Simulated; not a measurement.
**As_Mg in MgF2 (P4_2/mnm): charge-transition levels and formation energies**

Charge states of As_Mg in MgF2 (P4_2/mnm), set against the band edges. Model: a cell of 72 host atoms with 1 Mg taken out and 1 As put in.

Program: an electronic-structure code. Level of theory: place-levels on PBEsol runs: charge-transition levels and formation energies with image-charge correction and potential alignment at the atomic sites; PAW set soft_1. Results are calculated unless marked as measured.

## (1) Set-up

The cell holds 72 atoms: 23 Mg, 48 F and 1 As. Its edges and angles: a = 9.279 Å, b = 9.279 Å, c = 9.191 Å, α = 90.0°, β = 90.0°, γ = 90.0°. It derives from MgF2 (space group P4_2/mnm). Nearest the centre at fractional (0.500, 0.500, 0.667): As68 at 0.00 Å, F15 at 1.99 Å, F71 at 1.99 Å, F28 at 2.00 Å, F54 at 2.00 Å, F34 at 2.00 Å, F48 at 2.00 Å, Mg62 at 3.06 Å.

Known beforehand: the electronic dielectric constant, (2.03, 2.03, 2.06), and the static one, (5.73, 5.73, 4.84), from a response run on this crystal (DFPT, PBEsol) at that run's own cell.

The cell's shortest repeat is 9.2 Å.

## (2) Charge states

Levels follow from differences of total energies between charge states, each relaxed by itself.

Each atom starts 0.05 Å or so off its site in a random direction: a symmetric start keeps its symmetry, and would miss off-centre moves and Jahn–Teller distortions. Forces are taken at one point at (¼, ¼, ¼). The cell holds 1 electron more than the neutral one, with a uniform background that keeps it neutral on the whole.

The sampling was tested on the host first: at the k-points planned (1x1x1 shifted 0.25 0.25 0.25) its energy lies 0.000 eV an atom from the dense-mesh value, under the bound of 0.02 eV set for this test; that bounds the host's error, not the defect's.

One state's input; the others differ in charge, spin, start and seed, and in occupations where the table says so.

File qm1.relax/input.yaml:

```yaml
crystal:
  lattice:
    - [9.27873723, 0.0, 0.0]
    - [0.0, 9.27873723, 0.0]
    - [0.0, 0.0, 9.19092355]
  atoms:
    - { symbol: Mg, position: [0.25, 0.25, 0.16666667] }
    - { symbol: Mg, position: [0.0, 0.0, 0.0] }
[... 4 atom lines left out ...]
    - { symbol: Mg, position: [0.25, 0.25, 0.5] }
[... 5 atom lines left out ...]
    - { symbol: Mg, position: [0.25, 0.25, 0.83333333] }
[... 1 atom line left out ...]
    - { symbol: F, position: [0.34826869, 0.34826869, 0.66666667] }
[... 9 atom lines left out ...]
    - { symbol: Mg, position: [0.25, 0.75, 0.5] }
[... 2 atom lines left out ...]
    - { symbol: F, position: [0.40173131, 0.59826869, 0.5] }
[... 4 atom lines left out ...]
    - { symbol: F, position: [0.34826869, 0.84826869, 0.66666667] }
    - { symbol: F, position: [0.40173131, 0.59826869, 0.83333333] }
    - { symbol: F, position: [0.15173131, 0.65173131, 0.66666667] }
[... 7 atom lines left out ...]
    - { symbol: Mg, position: [0.75, 0.25, 0.5] }
[... 4 atom lines left out ...]
    - { symbol: F, position: [0.59826869, 0.40173131, 0.5] }
    - { symbol: Mg, position: [0.75, 0.25, 0.83333333] }
[... 1 atom line left out ...]
    - { symbol: F, position: [0.84826869, 0.34826869, 0.66666667] }
[... 1 atom line left out ...]
    - { symbol: F, position: [0.65173131, 0.15173131, 0.66666667] }
    - { symbol: F, position: [0.59826869, 0.40173131, 0.83333333] }
[... 1 atom line left out ...]
    - { symbol: Mg, position: [0.5, 0.5, 0.0] }
[... 4 atom lines left out ...]
    - { symbol: Mg, position: [0.75, 0.75, 0.5] }
    - { symbol: Mg, position: [0.5, 0.5, 0.33333333] }
[... 4 atom lines left out ...]
    - { symbol: Mg, position: [0.75, 0.75, 0.83333333] }
    - { symbol: As, position: [0.5, 0.5, 0.66666667] }
[... 2 atom lines left out ...]
    - { symbol: F, position: [0.65173131, 0.65173131, 0.66666667] }
    - { symbol: F, position: [0.59826869, 0.90173131, 0.83333333] }
  host:
    repeats: [2, 2, 3]
    atoms:
      - { symbol: Mg, position: [0.5, 0.5, 0.5] }
      - { symbol: Mg, position: [0.0, 0.0, 0.0] }
      - { symbol: F, position: [0.69653738, 0.69653738, 0.0] }
      - { symbol: F, position: [0.80346262, 0.19653738, 0.5] }
      - { symbol: F, position: [0.30346262, 0.30346262, 0.0] }
      - { symbol: F, position: [0.19653738, 0.80346262, 0.5] }
total_charge: -1
basis:
  ecutwfc: 420
  xc_grid: 2
hamiltonian:
  xc: pbesol
  pseudopotentials: { kind: paw, paw: { folder: soft_1 }, xc_functional: pbe }
kpoints:
  mp_grid: { grid: [1, 1, 1], shift: [0.25, 0.25, 0.25] }
scf:
  occupations: { method: fixed }
  max_iter: 60
output:
  forces: true
  charged_corrections:
    epsilon: [2.03, 2.03, 2.06]
    static_epsilon: [5.73, 5.73, 4.84]
    defect_position: [0.5, 0.5, 0.666667]
relax:
  f_tol: 0.02
  max_steps: 80
  random_displacement: { amplitude: 0.05, seed: 6219 }
checkpoint:
  write: "../qm1.relax.run"
  compress: false
  write_wavefunctions: true
  write_every: 100000
```

Started as:

```console
dft run input.yaml --threads 4 --pin off --max-ram 15073MiB --backend cpu --events-out ev --progress --plain --runs-dir out
```

Defect states can disperse in a cell of this size, so the energy is taken again at a 2×2×2 shifted mesh, on the relaxed structure.

The run of this state that the levels use, under PBEsol:

File qm1.point/input.yaml:

```yaml
crystal:
  checkpoint: "../qm1.relax.run"
  host: checkpoint
total_charge: -1
basis:
  ecutwfc: 420
  xc_grid: 2
hamiltonian:
  xc: pbesol
  pseudopotentials: { kind: paw, paw: { folder: soft_1 }, xc_functional: pbe }
kpoints:
  mp_grid: { grid: [2, 2, 2], shift: [0.5, 0.5, 0.5] }
scf:
  occupations: { method: fermi_dirac, width: 0.01 }
  max_iter: 60
output:
  forces: true
  eigenvalues: true
  charged_corrections:
    epsilon: [2.03, 2.03, 2.06]
    static_epsilon: [5.73, 5.73, 4.84]
    defect_position: [0.5, 0.5, 0.666667]
  eigenstates: { localisation: true }
  populations: true
  band_densities: [{ bands: [v1, v1] }, { bands: [c1, c1] }]
  write_density: true
  write_potential: true
  volumetric_format: npy
checkpoint:
  read: "../qm1.relax.run"
  write: "../qm1.point.run"
  compress: false
  write_wavefunctions: false
  write_every: 100000
```

Relaxations under PBEsol at one point at (¼, ¼, ¼); times on 4 threads of Intel Xeon Platinum 8259CL at 2.50GHz (Skylake/Cascade Lake), shared host:

| charge | moment (μB) | occupations | outcome | steps | largest displacement against the far atoms (Å) | time |
| --- | --- | --- | --- | --- | --- | --- |
| −1 | 0 | fixed | converged | 11 | 0.97 | 2 min |
| 0 | 1 | fixed | converged | 8 | 0.48 | 2.6 min |
| +1 | 0 | fixed | converged | 6 | 0.08 | 59 s |
| +2 | 1 | fixed | converged | 8 | 0.12 | 3.1 min |

Single points under PBEsol at a 2×2×2 shifted mesh; times on 4 threads of Intel Xeon Platinum 8259CL at 2.50GHz (Skylake/Cascade Lake), shared host:

| charge | moment (μB) | occupations | outcome | time |
| --- | --- | --- | --- | --- |
| −1 | 0 | fermi-dirac | converged | 65 s |
| 0 | 1 | fermi-dirac | converged | 2.4 min |
| +1 | 0 | fermi-dirac | converged | 50 s |
| +2 | 1 | fermi-dirac | converged | 1.9 min |

Distances (Å) from As68 to the nearest atoms after relaxation with PBEsol:

| charge | moment (μB) | 1. | 2. | 3. | 4. | 5. | 6. |
| --- | --- | --- | --- | --- | --- | --- | --- |
| −1 | 0 | F 2.12 | F 2.12 | F 2.15 | F 2.15 | F 2.87 | F 2.87 |
| 0 | 1 | F 2.07 | F 2.07 | F 2.09 | F 2.10 | F 2.47 | F 2.47 |
| +1 | 0 | F 2.03 | F 2.03 | F 2.05 | F 2.05 | F 2.05 | F 2.05 |
| +2 | 1 | F 1.90 | F 1.90 | F 1.91 | F 1.91 | F 1.91 | F 1.91 |

## (3) place-levels, PBEsol

A charged cell interacts with its images and the background, and its potential has another zero than the host's. place-levels removes the first by a point-charge model, screened by the static dielectric constant since the ions have relaxed around the charge, and the second by comparing potentials at atoms far from the defect.

The host is a run of the defect-free crystal in the same cutoffs, grids and k-points, so that basis and sampling errors cancel in part in the differences. Its band edges come from a run of the primitive cell that searches the zone for them. The host is run in a cell of 18 atoms on a matching mesh. Chemical potentials are energies per atom of Mg (hcp) and As (grey arsenic (A7)), run with the same functional and cutoff.

File levels.point.yaml:

```yaml
host:
  run: host.point.run
  levels_from: { run: edges.point.run }
states: [qm1.point.run, q0_M1.point.run, qp1.point.run, qp2_M1.point.run]
geometry_from:
  qm1.point.run: qm1.relax.run
  q0_M1.point.run: q0_M1.relax.run
  qp1.point.run: qp1.relax.run
  qp2_M1.point.run: qp2_M1.relax.run
  host.point.run: host.relax.run
chemical_potentials:
  Mg:
    energy: -1912.054729
    dataset: "<sha256 of the dataset>"
  As:
    energy: -4813.029612
    dataset: "<sha256 of the dataset>"
epsilon: [2.03, 2.03, 2.06]
static_epsilon: [5.73, 5.73, 4.84]
vertical:
  - { from: qm1.point.run, to: qm1.point_neutral.run }
  - { from: qp1.point.run, to: qp1.point_neutral.run }
  - { from: qp2_M1.point.run, to: qp2_M1.point_neutral.run }
```

Started as:

```console
dft place-levels levels.point.yaml -- --threads 4 --pin off --max-ram 15073MiB
```

Numbers of over 12 decimals in the logs are rounded to 6 here.

Log:

```text
[... repeated set-up lines and file paths are left out, and long positions are rounded to six places ...]
(+2/+1) 0.214 eV above the valence edge, 6.673 eV under the conduction edge
(+1/0) 4.864 eV above the valence edge, 2.023 eV under the conduction edge
(0/-1) 5.872 eV above the valence edge, 1.015 eV under the conduction edge
formation energy of charge +2: +2.875 eV with the Fermi level at the valence edge
formation energy of charge +1: +3.089 eV with the Fermi level at the valence edge
formation energy of charge 0: +7.954 eV with the Fermi level at the valence edge
formation energy of charge -1: +13.826 eV with the Fermi level at the valence edge
vertical -1 to 0: no energy, since no alignment is typed
  the change from vertical[0].from (qm1.point.run) to vertical[0].to (qm1.point_neutral.run): by its potential at epsilon [2.03, 2.03, 2.06] it stands at 0.500 0.500 0.667, with an rms radius of about 1.7 Å (1.0 0.9 1.1 Å across the planes of the cell's [...]
vertical +1 to 0: no energy, since no alignment is typed
  the change from vertical[1].from (qp1.point.run) to vertical[1].to (qp1.point_neutral.run): by its potential at epsilon [2.03, 2.03, 2.06] it stands at 0.500 0.500 0.667, with an rms radius of about 2.5 Å (1.4 1.4 1.5 Å across the planes of the cell's [...]
vertical +2 to 0: no energy, since no alignment is typed
  the change from vertical[2].from (qp2_M1.point.run) to vertical[2].to (qp2_M1.point_neutral.run): by its potential at epsilon [2.03, 2.03, 2.06] it stands at 0.500 0.500 0.667, with an rms radius of about 3.8 Å (2.2 2.2 2.2 Å across the planes of the cell's [...]
  edges by pbesol of host.levels_from (edges.point.run), its mesh sampled to repeats of 27.57 Å (the valence edge +0.099 eV and the conduction edge -0.585 eV from those of the host's own run), gap 6.887 eV; the host is sampled to repeats of 26.12 Å
  the defect's cells are sampled to repeats of 26.12 Å, like sampling
  charge +2: -87333.2821 eV with its correction of +1.795 eV, at epsilon [5.73, 5.73, 4.84], aligned at sites: +0.0837 eV, mean over 37 atomic sites at or beyond 4.60 Å from the defect at [0.5000, 0.5000, 0.6667], with +0.000000 for the charge's moments and [...]
  charge +1: -87330.8627 eV with its correction of +0.540 eV, at epsilon [5.73, 5.73, 4.84], aligned at sites: +0.1326 eV, mean over 37 atomic sites at or beyond 4.60 Å from the defect at [0.5000, 0.5000, 0.6667], with +0.000000 for the charge's moments and [...]
  charge 0: +0.000 eV for its dipole among its images, +0.000 omitted
  charge -1: -87315.7162 eV with its correction of +0.230 eV, at epsilon [5.73, 5.73, 4.84], aligned at sites: +0.1773 eV, mean over 37 atomic sites at or beyond 4.60 Å from the defect at [0.5000, 0.5000, 0.6667], with -0.062083 for the charge's moments and [...]
  of states[3] (qp2_M1.point.run): it parts from the run at its places by a charge that spreads by about 2.2 Å along one vector (1.6 Å or more is wide), by its potential at epsilon [2.03, 2.03, 2.06], taken for that of held ions (one typed too small widens [...]
  of states[2] (qp1.point.run): its alignment with the host at atomic sites is doubtful: the mean over the far sites moves by +0.0676 eV from their farther parts to their nearer, more than 0.05 eV. [...]
  of states[1] (q0_M1.point.run): its alignment with the host at atomic sites is doubtful: the mean over the far sites moves by +0.0710 eV from their farther parts to their nearer, more than 0.05 eV. [...]
  of states[0] (qm1.point.run): its alignment with the host at atomic sites is doubtful: the mean over the far sites moves by +0.1139 eV from their farther parts to their nearer, more than 0.05 eV. [...]
  of vertical[0].from (qm1.point.run): its displacements don't fall off away from the defect: farther atoms stand 0.03 Å off the host's places. [...]
  of vertical[0].to (qm1.point_neutral.run): its displacements don't fall off away from the defect: farther atoms stand 0.03 Å off the host's places. [...]
  of vertical[1].from (qp1.point.run): its displacements don't fall off away from the defect: farther atoms stand 0.019 Å off the host's places. [...]
  of vertical[1].to (qp1.point_neutral.run): its displacements don't fall off away from the defect: farther atoms stand 0.019 Å off the host's places. [...]
  of vertical[2].from (qp2_M1.point.run): its displacements don't fall off away from the defect: farther atoms stand 0.019 Å off the host's places. [...]
  of vertical[2].to (qp2_M1.point_neutral.run): its displacements don't fall off away from the defect: farther atoms stand 0.019 Å off the host's places. [...]
```

Wall time 0.68 s (4 threads of Intel Xeon Platinum 8259CL at 2.50GHz (Skylake/Cascade Lake), shared host).

Levels between the charges placed, in eV above the valence top:

|  | gap (eV) | (+2/+1) | (+1/0) | (0/−1) |
| --- | --- | --- | --- | --- |
| PBEsol | 6.89 | 0.21 | 4.86 | 5.87 |

Corrections by state:

| charge | moment (μB) | image terms and alignment (eV) | band filling (eV) | ε used | over the lowest of its charge, as the program ranks them, band filling apart (eV) |
| --- | --- | --- | --- | --- | --- |
| +2 | 1.0 | 1.795 | - | principal values (4.84, 5.73, 5.73) | 0.000 |
| +1 | 0.0 | 0.540 | - | principal values (4.84, 5.73, 5.73) | 0.000 |
| 0 | 1.0 | 0.000 | - | - | 0.000 |
| −1 | 0.0 | 0.230 | - | principal values (4.84, 5.73, 5.73) | 0.000 |

The charged structures listed were also run neutral, and place-levels reads from each pair, by the potential or the spins, how wide the charge is by which they differ; that can be the carrier of either run.

| charge | rms radius (Å) | spread where it is widest against the cell (Å) | wide from (Å) | reading |
| --- | --- | --- | --- | --- |
| +2 | 3.8 | 2.20 | 1.59 | wide |
| +1 | 2.5 | 1.46 | 1.59 | narrow |
| −1 | 1.7 | 1.15 | 1.59 | narrow |

The neutral runs of these pairs need not share the spin of the lowest neutral state, and very wide values only mean spread over the cell.

From the program's caveats on the states, each cut to its opening words:

- charge +2 (1 μB): it parts from the run at its places by a charge that spreads by about 2.2 Å along one vector (1.6 Å or more is wide), by its potential at epsilon [2.03, 2.03, [...]
- charge +2 (1 μB): its alignment with the host at atomic sites is doubtful: the mean over the far sites moves by +0.1263 eV from their farther parts to their nearer, more than [...]
- charge +2 (1 μB), +1: its displacements don't fall off away from the defect: farther atoms stand 0.019 Å off the host's places
- charge +2 (1 μB), 0 (1 μB): flagged: stability check not made
- charge +1: its alignment with the host at atomic sites is doubtful: the mean over the far sites moves by +0.0676 eV from their farther parts to their nearer, more than [...]
- charge 0 (1 μB): its alignment with the host at atomic sites is doubtful: the mean over the far sites moves by +0.0710 eV from their farther parts to their nearer, more than [...]
- charge −1: its alignment with the host at atomic sites is doubtful: the mean over the far sites moves by +0.1139 eV from their farther parts to their nearer, more than [...]
- charge −1: the far atoms show a dipole or second moment of the defect's charge, for which the correction takes or leaves out 0.062 eV: further moments aren't read, and [...]
- charge −1: its displacements don't fall off away from the defect: farther atoms stand 0.03 Å off the host's places

The host's formation energy from the elements is -3.531 eV per atom; it sets how far the chemical potentials can move.

Limit set by the element alone; other compounds of these elements are not counted. Chemical potentials from the elements' reference states: F 0.00 eV, Mg -10.59 eV, As 0.00 eV. Formation energies (F-rich), with the Fermi level at the valence top and at the conduction bottom (gap 6.89 eV):

| charge | at valence top (eV) | at conduction bottom (eV) | correction included (eV) |
| --- | --- | --- | --- |
| +2 | -7.72 | 6.06 | 1.80 |
| +1 | -7.50 | -0.62 | 0.54 |
| 0 | -2.64 | -2.64 | 0.00 |
| −1 | 3.23 | -3.65 | 0.23 |

(Fermi level (eV), lowest formation energy (eV)): (0.00, -7.72), (0.63, -6.88), (1.25, -6.25), (1.88, -5.63), (2.50, -5.00), (3.13, -4.38), (3.76, -3.74), (4.38, -3.12), (5.01, -2.64), (5.64, -2.64), (6.26, -3.03), (6.89, -3.65)

Limit set by the element alone; other compounds of these elements are not counted. Chemical potentials from the elements' reference states: Mg 0.00 eV, F -5.30 eV, As 0.00 eV. Formation energies (Mg-rich), with the Fermi level at the valence top and at the conduction bottom (gap 6.89 eV):

| charge | at valence top (eV) | at conduction bottom (eV) | correction included (eV) |
| --- | --- | --- | --- |
| +2 | 2.87 | 16.65 | 1.80 |
| +1 | 3.09 | 9.98 | 0.54 |
| 0 | 7.95 | 7.95 | 0.00 |
| −1 | 13.83 | 6.94 | 0.23 |

```tsv
Fermi level (eV)	lowest formation energy (eV)
0.00	2.87
0.63	3.71
1.25	4.34
1.88	4.97
2.50	5.59
3.13	6.22
3.76	6.85
4.38	7.47
5.01	7.95
5.64	7.95
6.26	7.56
6.89	6.94
```

## (4) The same at the relaxations' own k-points

The relaxations' own energies give the levels at their sampling, for comparison.

File levels.relax_mesh.yaml:

```yaml
host:
  run: host.relax.run
  levels_from: { run: edges.relax.run }
states: [qm1.relax.run, q0_M1.relax.run, qp1.relax.run, qp2_M1.relax.run]
chemical_potentials:
  Mg:
    energy: -1912.054729
    dataset: "<sha256 of the dataset>"
  As:
    energy: -4813.029612
    dataset: "<sha256 of the dataset>"
```

Started as:

```console
dft place-levels levels.relax_mesh.yaml -- --threads 4 --pin off --max-ram 15073MiB
```

Log:

```text
(+2/+1) 0.215 eV above the valence edge, 6.672 eV under the conduction edge
(+1/0) 4.865 eV above the valence edge, 2.022 eV under the conduction edge
(0/-1) 5.872 eV above the valence edge, 1.015 eV under the conduction edge
formation energy of charge +2: +2.875 eV with the Fermi level at the valence edge
formation energy of charge +1: +3.091 eV with the Fermi level at the valence edge
formation energy of charge 0: +7.956 eV with the Fermi level at the valence edge
formation energy of charge -1: +13.828 eV with the Fermi level at the valence edge
  edges by pbesol of host.levels_from (edges.relax.run), its mesh sampled to repeats of 27.57 Å (the valence edge +0.099 eV and the conduction edge -0.585 eV from those of the host's own run), gap 6.887 eV; the host is sampled to repeats of 13.06 Å
[... the lines on each state left out ...]
```

Elapsed: 0.22 s, on 4 threads.

Levels between neighbouring charges, in eV above the valence top:

|  | gap (eV) | (+2/+1) | (+1/0) | (0/−1) |
| --- | --- | --- | --- | --- |
| one point at (¼, ¼, ¼) | 6.89 | 0.22 | 4.87 | 5.87 |
| a 2×2×2 shifted mesh | 6.89 | 0.21 | 4.86 | 5.87 |

Going from one point at (¼, ¼, ¼) to a 2×2×2 shifted mesh moves the levels that carry no band-filling term by up to 0.00 eV and formation energies against the elements by up to 0.00 eV.

## (5) Outcome

| Quantity | Value |
| --- | --- |
| gap of the host | 6.89 eV (PBEsol) |
| level (plus 2/plus 1) | 0.21 eV above the valence top |
| level (plus 1/0) | 4.86 eV above the valence top |
| level (0/minus 1) | 5.87 eV above the valence top |
| lowest of the charges placed, just above the valence top (0.02 eV) | +2 |
| lowest of the charges placed, just below the conduction bottom (0.02 eV) | −1 |
| lowest formation energy at mid-gap of the charges run, F-rich | -4.06 eV |
| lowest formation energy at mid-gap of the charges run, Mg-rich | 6.53 eV |

In words: Of the charges placed (−1, 0, +1 and +2), the lowest changes at 0.21 eV (+2/+1), 4.86 eV (+1/0) and 5.87 eV (0/−1) above the valence top, in a gap of 6.89 eV. (+2/+1) lies nearer to a band edge than the share of the finite-size correction in it (1.26 eV), and that correction holds for a localised charge alone. Charges above +2 and below −1 were not placed, so these runs say nothing of levels that involve them. States placed: +2 at 1 μB; +1 at 0 μB; 0 at 1 μB; −1 at 0 μB. Other spin states or structures, where not listed, weren't placed. Corrections reach 1.8 eV, so the cell is small for these charges and their levels are rough. As is taken at its element; compounds, which aren't counted here, bound the chemical potentials and would shift these formation energies. The lowest formation energy (F-rich) is negative across the gap, so the defect would form by itself: these chemical potentials lie beyond what competing compounds allow, or the host is unstable against it. Going from one point at (¼, ¼, ¼) to a 2×2×2 shifted mesh moves the levels that carry no band-filling term by up to 0.00 eV and formation energies against the elements by up to 0.00 eV. The program doubts the alignment of potentials for at least one state, a sign that the cell is small. Limits: PBEsol makes the gap too small and tends to spread out bound carriers; where a gas molecule sets a chemical potential or the host's formation energy, its binding is uncorrected.

[Logs are printed without paths, hosts, clocks, repeated set-up lines and the standing remarks that a program may print on its own settings, such as how far it seeks lower states.]

[Hosts, paths, dates, database ids (printed as entryN), source tags and the programs' standing remarks are cut or masked in the printed files.]

[Where a table of states has a column of steps, it counts the stored structures, which are thinned; the runs took as many ionic steps or more.]

[A defect's name tells the site on which it was built; relaxed atoms can leave that site.]

[For some hosts the program warned that the k-mesh of the response run may be too coarse for force constants and the static dielectric constant; such warnings are not shown here.]
